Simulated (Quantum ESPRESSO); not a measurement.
# Mn2N: parallel and opposed starts, part 3 of 3

Wanted: the moments of Mn2N and the energy of each order that was tried.

Quantum ESPRESSO 7.5; PBEsol with U = 4 eV on Mn d (ortho-atomic projectors); plane waves with GBRV 1.5 PBEsol potentials, no spin-orbit coupling.

So far, absolute magnetization (μB): step 2 (start 1: ferro ++++++++) 29.5; step 3 (run 2, typed as antiferro +−+++−−−) 31.4; step 4 (run 3, typed as antiferro +−+−+−−+) 31.6.

## Step 6: The lowest state again, with its states saved

The input, pw.in:

```
&CONTROL
  calculation = 'scf'
  prefix = 'pwscf'
  outdir = './tmp'
  pseudo_dir = './pseudo'
  disk_io = 'low'
/
&SYSTEM
  ibrav = 0
  celldm(1) = 8
  nat = 12
  ntyp = 3
  ecutwfc = 40
  ecutrho = 280
  nbnd = 91
  occupations = 'smearing'
  smearing = 'fd'
  degauss = 0.00367493
  nspin = 2
  starting_magnetization(1) = 0.3
  starting_magnetization(2) = -0.3
  starting_magnetization(3) = 0
/
&ELECTRONS
  conv_thr = 2.4d-08
  electron_maxstep = 150
  mixing_beta = 0.3
/
ATOMIC_SPECIES
Mn1    54.9380 mn_pbesol_v1.5.uspp.F.UPF
Mn2    54.9380 mn_pbesol_v1.5.uspp.F.UPF
N      14.0070 n_pbesol_v1.2.uspp.F.UPF
CELL_PARAMETERS alat
   1.0371544611463    0.0000000000000    0.0000000000000
   0.0000000000000    1.3282226101311    0.0000000000000
   0.0000000000000    0.0000000000000    1.1509540518066
ATOMIC_POSITIONS crystal
Mn1     0.7454643500    0.3765306000    0.0823664100
Mn2     0.2454643500    0.1234694000    0.9176335900
Mn1     0.7545356500    0.1234694000    0.5823664100
Mn2     0.2545356500    0.3765306000    0.4176335900
Mn1     0.7454643500    0.6234694000    0.5823664100
Mn2     0.2454643500    0.8765306000    0.4176335900
Mn2     0.7545356500    0.8765306000    0.0823664100
Mn1     0.2545356500    0.6234694000    0.9176335900
N       0.0000000000    0.3721698000    0.7500000000
N       0.5000000000    0.1278302000    0.2500000000
N       0.0000000000    0.6278302000    0.2500000000
N       0.5000000000    0.8721698000    0.7500000000
K_POINTS automatic
4 4 4 0 0 0
HUBBARD {ortho-atomic}
U Mn1-3d 4.0000
U Mn2-3d 4.0000
```

Started as:

```bash
OMP_NUM_THREADS=1 mpirun -n 4 pw.x -nk 4 -in pw.in > pw.out
```

Log:

```text
     [... lines left out ...]
Program PWSCF v.7.5 starts
     [... lines left out ...]
     number of atoms/cell      =           12
     [... lines left out ...]
     number of electrons       =       140.00
     number of Kohn-Sham states=           91
     kinetic-energy cutoff     =      40.0000  Ry
     charge density cutoff     =     280.0000  Ry
     scf convergence threshold =      2.4E-08
     [... lines left out ...]
     No symmetry found
     [... lines left out ...]
     number of k points=    36  Fermi-Dirac smearing, width (Ry)=  0.0037
     [... lines left out ...]
     iteration # 21     ecut=    40.00 Ry     beta= 0.30
     [... lines left out ...]
     Magnetic moment per site  (integrated on atomic sphere of radius R)
     atom   1 (R=0.190)  charge= 12.0413  magn=  3.2528
     atom   2 (R=0.190)  charge= 12.0428  magn= -3.2534
     atom   3 (R=0.190)  charge= 12.0171  magn=  3.3398
     atom   4 (R=0.190)  charge= 12.0156  magn= -3.3392
     atom   5 (R=0.190)  charge= 12.0220  magn=  3.2648
     atom   6 (R=0.190)  charge= 12.0235  magn= -3.2654
     atom   7 (R=0.190)  charge= 12.0327  magn= -3.2551
     atom   8 (R=0.190)  charge= 12.0311  magn=  3.2545
     atom   9 (R=0.190)  charge=  4.3339  magn= -0.0324
     atom  10 (R=0.190)  charge=  4.3322  magn=  0.0324
     atom  11 (R=0.190)  charge=  4.3329  magn=  0.0248
     atom  12 (R=0.190)  charge=  4.3313  magn= -0.0248
     [... lines left out ...]
     Tr[ns(  1)] (up, down, total) =   4.66891  0.82308  5.49199
     [... lines left out ...]
     Tr[ns(  2)] (up, down, total) =   0.82307  4.66890  5.49197
     [... lines left out ...]
     Tr[ns(  3)] (up, down, total) =   4.68263  0.74226  5.42489
     [... lines left out ...]
     Tr[ns(  4)] (up, down, total) =   0.74226  4.68263  5.42489
     [... lines left out ...]
     Tr[ns(  5)] (up, down, total) =   4.65447  0.79507  5.44954
     [... lines left out ...]
     Tr[ns(  6)] (up, down, total) =   0.79506  4.65446  5.44952
     [... lines left out ...]
     Tr[ns(  7)] (up, down, total) =   0.81689  4.66067  5.47756
     [... lines left out ...]
     Tr[ns(  8)] (up, down, total) =   4.66067  0.81690  5.47757
     [... lines left out ...]
     the Fermi energy is    17.9443 ev
!    total energy              =   -1767.73995722 Ry
     estimated scf accuracy    <          9.4E-09 Ry
     smearing contrib. (-TS)   =      -0.00247882 Ry
     [... lines left out ...]
     total magnetization       =     0.00 Bohr mag/cell
     absolute magnetization    =    31.62 Bohr mag/cell
     convergence has been achieved in  21 iterations
```

It took 3.6 min on 4 MPI ranks of Intel Xeon Platinum 8488C (Sapphire Rapids), shared host; peak memory 1 GiB.

This step gave:

```yaml
smearing_term_ts: 0.03373 eV
magnetization: 0 μB
absolute_magnetization: 31.62 μB
final_state: antiferromagnetic
largest_moment: 3.340 μB
```

## Step 7: Another way to count moments

projwfc.x projects the saved states on orthogonalised atomic orbitals of the pseudopotential files.

Log:

```text
[banner, memory and clock lines left out]
Program PROJWFC v.7.5 starts

     [... lines left out ...]
     IMPORTANT: XC functional enforced from input :
     Exchange-correlation= PBESOL
                           (   1   4  10   8   0   0   0)
     Any further DFT definition will be discarded
     Please, verify this is what you really want

     G-vector sticks info

     Check: negative core charge=   -0.000067

     Gaussian broadening (read from input): ngauss,degauss=   0    0.010000

     Calling projwave ....

  Problem Sizes
  natomwfc =          120
  nbnd     =           91
  nkstot   =           72
  npwx     =         3488
  nkb      =          176

     Atomic states used for projection
     (read from pseudopotential files):

     state #   1: atom   1 (Mn1), wfc  1 (l=0 m= 1)
     state #   2: atom   1 (Mn1), wfc  2 (l=1 m= 1)
     state #   3: atom   1 (Mn1), wfc  2 (l=1 m= 2)
     state #   4: atom   1 (Mn1), wfc  2 (l=1 m= 3)
     state #   5: atom   1 (Mn1), wfc  3 (l=0 m= 1)
     state #   6: atom   1 (Mn1), wfc  4 (l=2 m= 1)
     state #   7: atom   1 (Mn1), wfc  4 (l=2 m= 2)
     state #   8: atom   1 (Mn1), wfc  4 (l=2 m= 3)
     state #   9: atom   1 (Mn1), wfc  4 (l=2 m= 4)
     state #  10: atom   1 (Mn1), wfc  4 (l=2 m= 5)
     state #  11: atom   1 (Mn1), wfc  5 (l=1 m= 1)
     state #  12: atom   1 (Mn1), wfc  5 (l=1 m= 2)
     state #  13: atom   1 (Mn1), wfc  5 (l=1 m= 3)
     state #  14: atom   2 (Mn2), wfc  1 (l=0 m= 1)
[...]
state #  93: atom   8 (Mn1), wfc  2 (l=1 m= 1)
     state #  94: atom   8 (Mn1), wfc  2 (l=1 m= 2)
     state #  95: atom   8 (Mn1), wfc  2 (l=1 m= 3)
     state #  96: atom   8 (Mn1), wfc  3 (l=0 m= 1)
     state #  97: atom   8 (Mn1), wfc  4 (l=2 m= 1)
     state #  98: atom   8 (Mn1), wfc  4 (l=2 m= 2)
     state #  99: atom   8 (Mn1), wfc  4 (l=2 m= 3)
     state # 100: atom   8 (Mn1), wfc  4 (l=2 m= 4)
     state # 101: atom   8 (Mn1), wfc  4 (l=2 m= 5)
     state # 102: atom   8 (Mn1), wfc  5 (l=1 m= 1)
     state # 103: atom   8 (Mn1), wfc  5 (l=1 m= 2)
     state # 104: atom   8 (Mn1), wfc  5 (l=1 m= 3)
     state # 105: atom   9 (N  ), wfc  1 (l=0 m= 1)
     state # 106: atom   9 (N  ), wfc  2 (l=1 m= 1)
     state # 107: atom   9 (N  ), wfc  2 (l=1 m= 2)
     state # 108: atom   9 (N  ), wfc  2 (l=1 m= 3)
     state # 109: atom  10 (N  ), wfc  1 (l=0 m= 1)
     state # 110: atom  10 (N  ), wfc  2 (l=1 m= 1)
     state # 111: atom  10 (N  ), wfc  2 (l=1 m= 2)
     state # 112: atom  10 (N  ), wfc  2 (l=1 m= 3)
     state # 113: atom  11 (N  ), wfc  1 (l=0 m= 1)
     state # 114: atom  11 (N  ), wfc  2 (l=1 m= 1)
     state # 115: atom  11 (N  ), wfc  2 (l=1 m= 2)
     state # 116: atom  11 (N  ), wfc  2 (l=1 m= 3)
     state # 117: atom  12 (N  ), wfc  1 (l=0 m= 1)
     state # 118: atom  12 (N  ), wfc  2 (l=1 m= 1)
     state # 119: atom  12 (N  ), wfc  2 (l=1 m= 2)
     state # 120: atom  12 (N  ), wfc  2 (l=1 m= 3)

 [... projections of the bands left out ...]

Lowdin Charges:

     Atom #   1: total charge =  14.8397, s =  2.2761, p =  7.0716, d =  5.4920,
                 spin up      =   9.3806, s =  1.1463,
                 spin up      =   9.3806, p =  3.5654, pz=  1.1826, px=  1.1927, py=  1.1902,
                 spin up      =   9.3806, d =  4.6689, dz2=  0.9510, dxz=  0.9038, dyz=  0.9557, dx2-y2=  0.9469, dxy=  0.9115,
                 spin down    =   5.4591, s =  1.1298,
                 spin down    =   5.4591, p =  3.5062, pz=  1.1685, px=  1.1725, py=  1.1652,
                 spin down    =   5.4591, d =  0.8231, dz2=  0.1203, dxz=  0.2021, dyz=  0.1311, dx2-y2=  0.1016, dxy=  0.2680,
                 polarization =   3.9215, s =  0.0164, p =  0.0592, d =  3.8458,
     Atom #   2: total charge =  14.8397, s =  2.2761, p =  7.0716, d =  5.4920,
                 spin up      =   5.4591, s =  1.1298,
                 spin up      =   5.4591, p =  3.5062, pz=  1.1685, px=  1.1725, py=  1.1652,
                 spin up      =   5.4591, d =  0.8231, dz2=  0.1202, dxz=  0.2021, dyz=  0.1311, dx2-y2=  0.1016, dxy=  0.2680,
                 spin down    =   9.3806, s =  1.1463,
                 spin down    =   9.3806, p =  3.5654, pz=  1.1826, px=  1.1927, py=  1.1902,
                 spin down    =   9.3806, d =  4.6689, dz2=  0.9510, dxz=  0.9038, dyz=  0.9557, dx2-y2=  0.9469, dxy=  0.9115,
                 polarization =  -3.9215, s = -0.0164, p = -0.0592, d = -3.8458,
     Atom #   3: total charge =  14.8057, s =  2.2779, p =  7.1029, d =  5.4249,
                 spin up      =   9.4596, s =  1.1663,
                 spin up      =   9.4596, p =  3.6107, pz=  1.1980, px=  1.2217, py=  1.1910,
                 spin up      =   9.4596, d =  4.6826, dz2=  0.9535, dxz=  0.9178, dyz=  0.9472, dx2-y2=  0.9639, dxy=  0.9002,
                 spin down    =   5.3461, s =  1.1116,
                 spin down    =   5.3461, p =  3.4923, pz=  1.1609, px=  1.1645, py=  1.1669,
                 spin down    =   5.3461, d =  0.7423, dz2=  0.1361, dxz=  0.1785, dyz=  0.1394, dx2-y2=  0.0965, dxy=  0.1918,
                 polarization =   4.1135, s =  0.0547, p =  0.1184, d =  3.9404,
     Atom #   4: total charge =  14.8057, s =  2.2779, p =  7.1029, d =  5.4249,
                 spin up      =   5.3461, s =  1.1116,
                 spin up      =   5.3461, p =  3.4923, pz=  1.1609, px=  1.1645, py=  1.1669,
                 spin up      =   5.3461, d =  0.7423, dz2=  0.1361, dxz=  0.1785, dyz=  0.1394, dx2-y2=  0.0965, dxy=  0.1918,
                 spin down    =   9.4596, s =  1.1663,
                 spin down    =   9.4596, p =  3.6107, pz=  1.1980, px=  1.2217, py=  1.1910,
                 spin down    =   9.4596, d =  4.6826, dz2=  0.9535, dxz=  0.9178, dyz=  0.9472, dx2-y2=  0.9639, dxy=  0.9002,
                 polarization =  -4.1135, s = -0.0547, p = -0.1184, d = -3.9404,
     Atom #   5: total charge =  14.8227, s =  2.2819, p =  7.0913, d =  5.4495,
                 spin up      =   9.3887, s =  1.1552,
                 spin up      =   9.3887, p =  3.5790, pz=  1.1931, px=  1.1980, py=  1.1879,
                 spin up      =   9.3887, d =  4.6545, dz2=  0.9487, dxz=  0.9099, dyz=  0.9386, dx2-y2=  0.9664, dxy=  0.8909,
                 spin down    =   5.4341, s =  1.1267,
                 spin down    =   5.4341, p =  3.5123, pz=  1.1678, px=  1.1741, py=  1.1704,
                 spin down    =   5.4341, d =  0.7951, dz2=  0.1359, dxz=  0.1998, dyz=  0.1444, dx2-y2=  0.0851, dxy=  0.2299,
                 polarization =   3.9546, s =  0.0285, p =  0.0667, d =  3.8594,
     Atom #   6: total charge =  14.8227, s =  2.2819, p =  7.0913, d =  5.4495,
                 spin up      =   5.4341, s =  1.1267,
                 spin up      =   5.4341, p =  3.5123, pz=  1.1678, px=  1.1741, py=  1.1704,
                 spin up      =   5.4341, d =  0.7951, dz2=  0.1359, dxz=  0.1998, dyz=  0.1444, dx2-y2=  0.0851, dxy=  0.2299,
                 spin down    =   9.3886, s =  1.1552,
                 spin down    =   9.3886, p =  3.5790, pz=  1.1931, px=  1.1980, py=  1.1879,
                 spin down    =   9.3886, d =  4.6545, dz2=  0.9487, dxz=  0.9099, dyz=  0.9386, dx2-y2=  0
```

Run time: 5.9 s. Hardware: 4 MPI ranks; peak memory 0.42 GiB.

```
atom  moment in the sphere (μB)  Löwdin moment (μB)  Löwdin charge (e)
 Mn1                      3.253               3.921             14.840
 Mn2                     -3.253              -3.921             14.840
 Mn3                      3.340               4.114             14.806
 Mn4                     -3.339              -4.114             14.806
 Mn5                      3.265               3.955             14.823
 Mn6                     -3.265              -3.955             14.823
 Mn7                     -3.255              -3.961             14.841
 Mn8                      3.255               3.961             14.841
  N9                     -0.032              -0.052              5.312
 N10                      0.032               0.052              5.312
 N11                      0.025               0.033              5.308
 N12                     -0.025              -0.033              5.308
```

## Step 8: Occupations of the corrected shells in the lowest state

Occupations of the Hubbard shells:

```
block  type  shell  spin  electrons             occupation numbers
    1   Mn1     3d    up      4.669  0.876 0.904 0.949 0.966 0.974
    1   Mn1     3d  down      0.823  0.083 0.088 0.140 0.181 0.331
    2   Mn2     3d    up      0.823  0.083 0.088 0.140 0.181 0.331
    2   Mn2     3d  down      4.669  0.876 0.904 0.949 0.966 0.974
    3   Mn1     3d    up      4.683  0.886 0.909 0.948 0.967 0.973
    3   Mn1     3d  down     0.7423  0.082 0.088 0.144 0.195 0.233
    4   Mn2     3d    up     0.7423  0.082 0.088 0.144 0.195 0.233
    4   Mn2     3d  down      4.683  0.886 0.909 0.948 0.967 0.973
    5   Mn1     3d    up      4.654  0.873 0.893 0.945 0.971 0.973
    5   Mn1     3d  down     0.7951  0.068 0.089 0.157 0.207 0.275
    6   Mn2     3d    up      0.795  0.068 0.089 0.157 0.207 0.275
    6   Mn2     3d  down      4.654  0.873 0.893 0.945 0.971 0.973
    7   Mn2     3d    up     0.8169  0.076 0.099 0.123 0.187 0.332
    7   Mn2     3d  down      4.661  0.892 0.899 0.937 0.966 0.967
    8   Mn1     3d    up      4.661  0.892 0.899 0.937 0.966 0.967
    8   Mn1     3d  down     0.8169  0.076 0.099 0.123 0.187 0.332
```

## Step 9: Outcome

| Quantity | Value |
| --- | --- |
| lowest state found | antiferromagnetic (from antiferro +-+-+--+) |
| largest site moment | 3.34 μB |
| next state with moments | antiferromagnetic, 44.5 meV a seeded atom higher |

**Reading.** The largest moment reads 3.34 μB in the sphere and 4.11 μB by Löwdin projection; a site moment hangs on how space is shared out. This is the lowest of 3 collinear or spinless starts, no proof of the ground state.

[Logs and program files are shortened in this print: banners, set-up blocks, solver, clock and traceback lines can be left out without a mark of their own.]

[Logs are printed without paths, hosts, clocks, repeated set-up lines and the standing remarks that a program may print on its own settings, such as how far it seeks lower states.]

[Hosts, paths, dates, database ids (printed as entryN), source tags and the programs' standing remarks are cut or masked in the printed files.]

[Where a cell is said to come from a database of computed structures, the database is the Materials Project.]
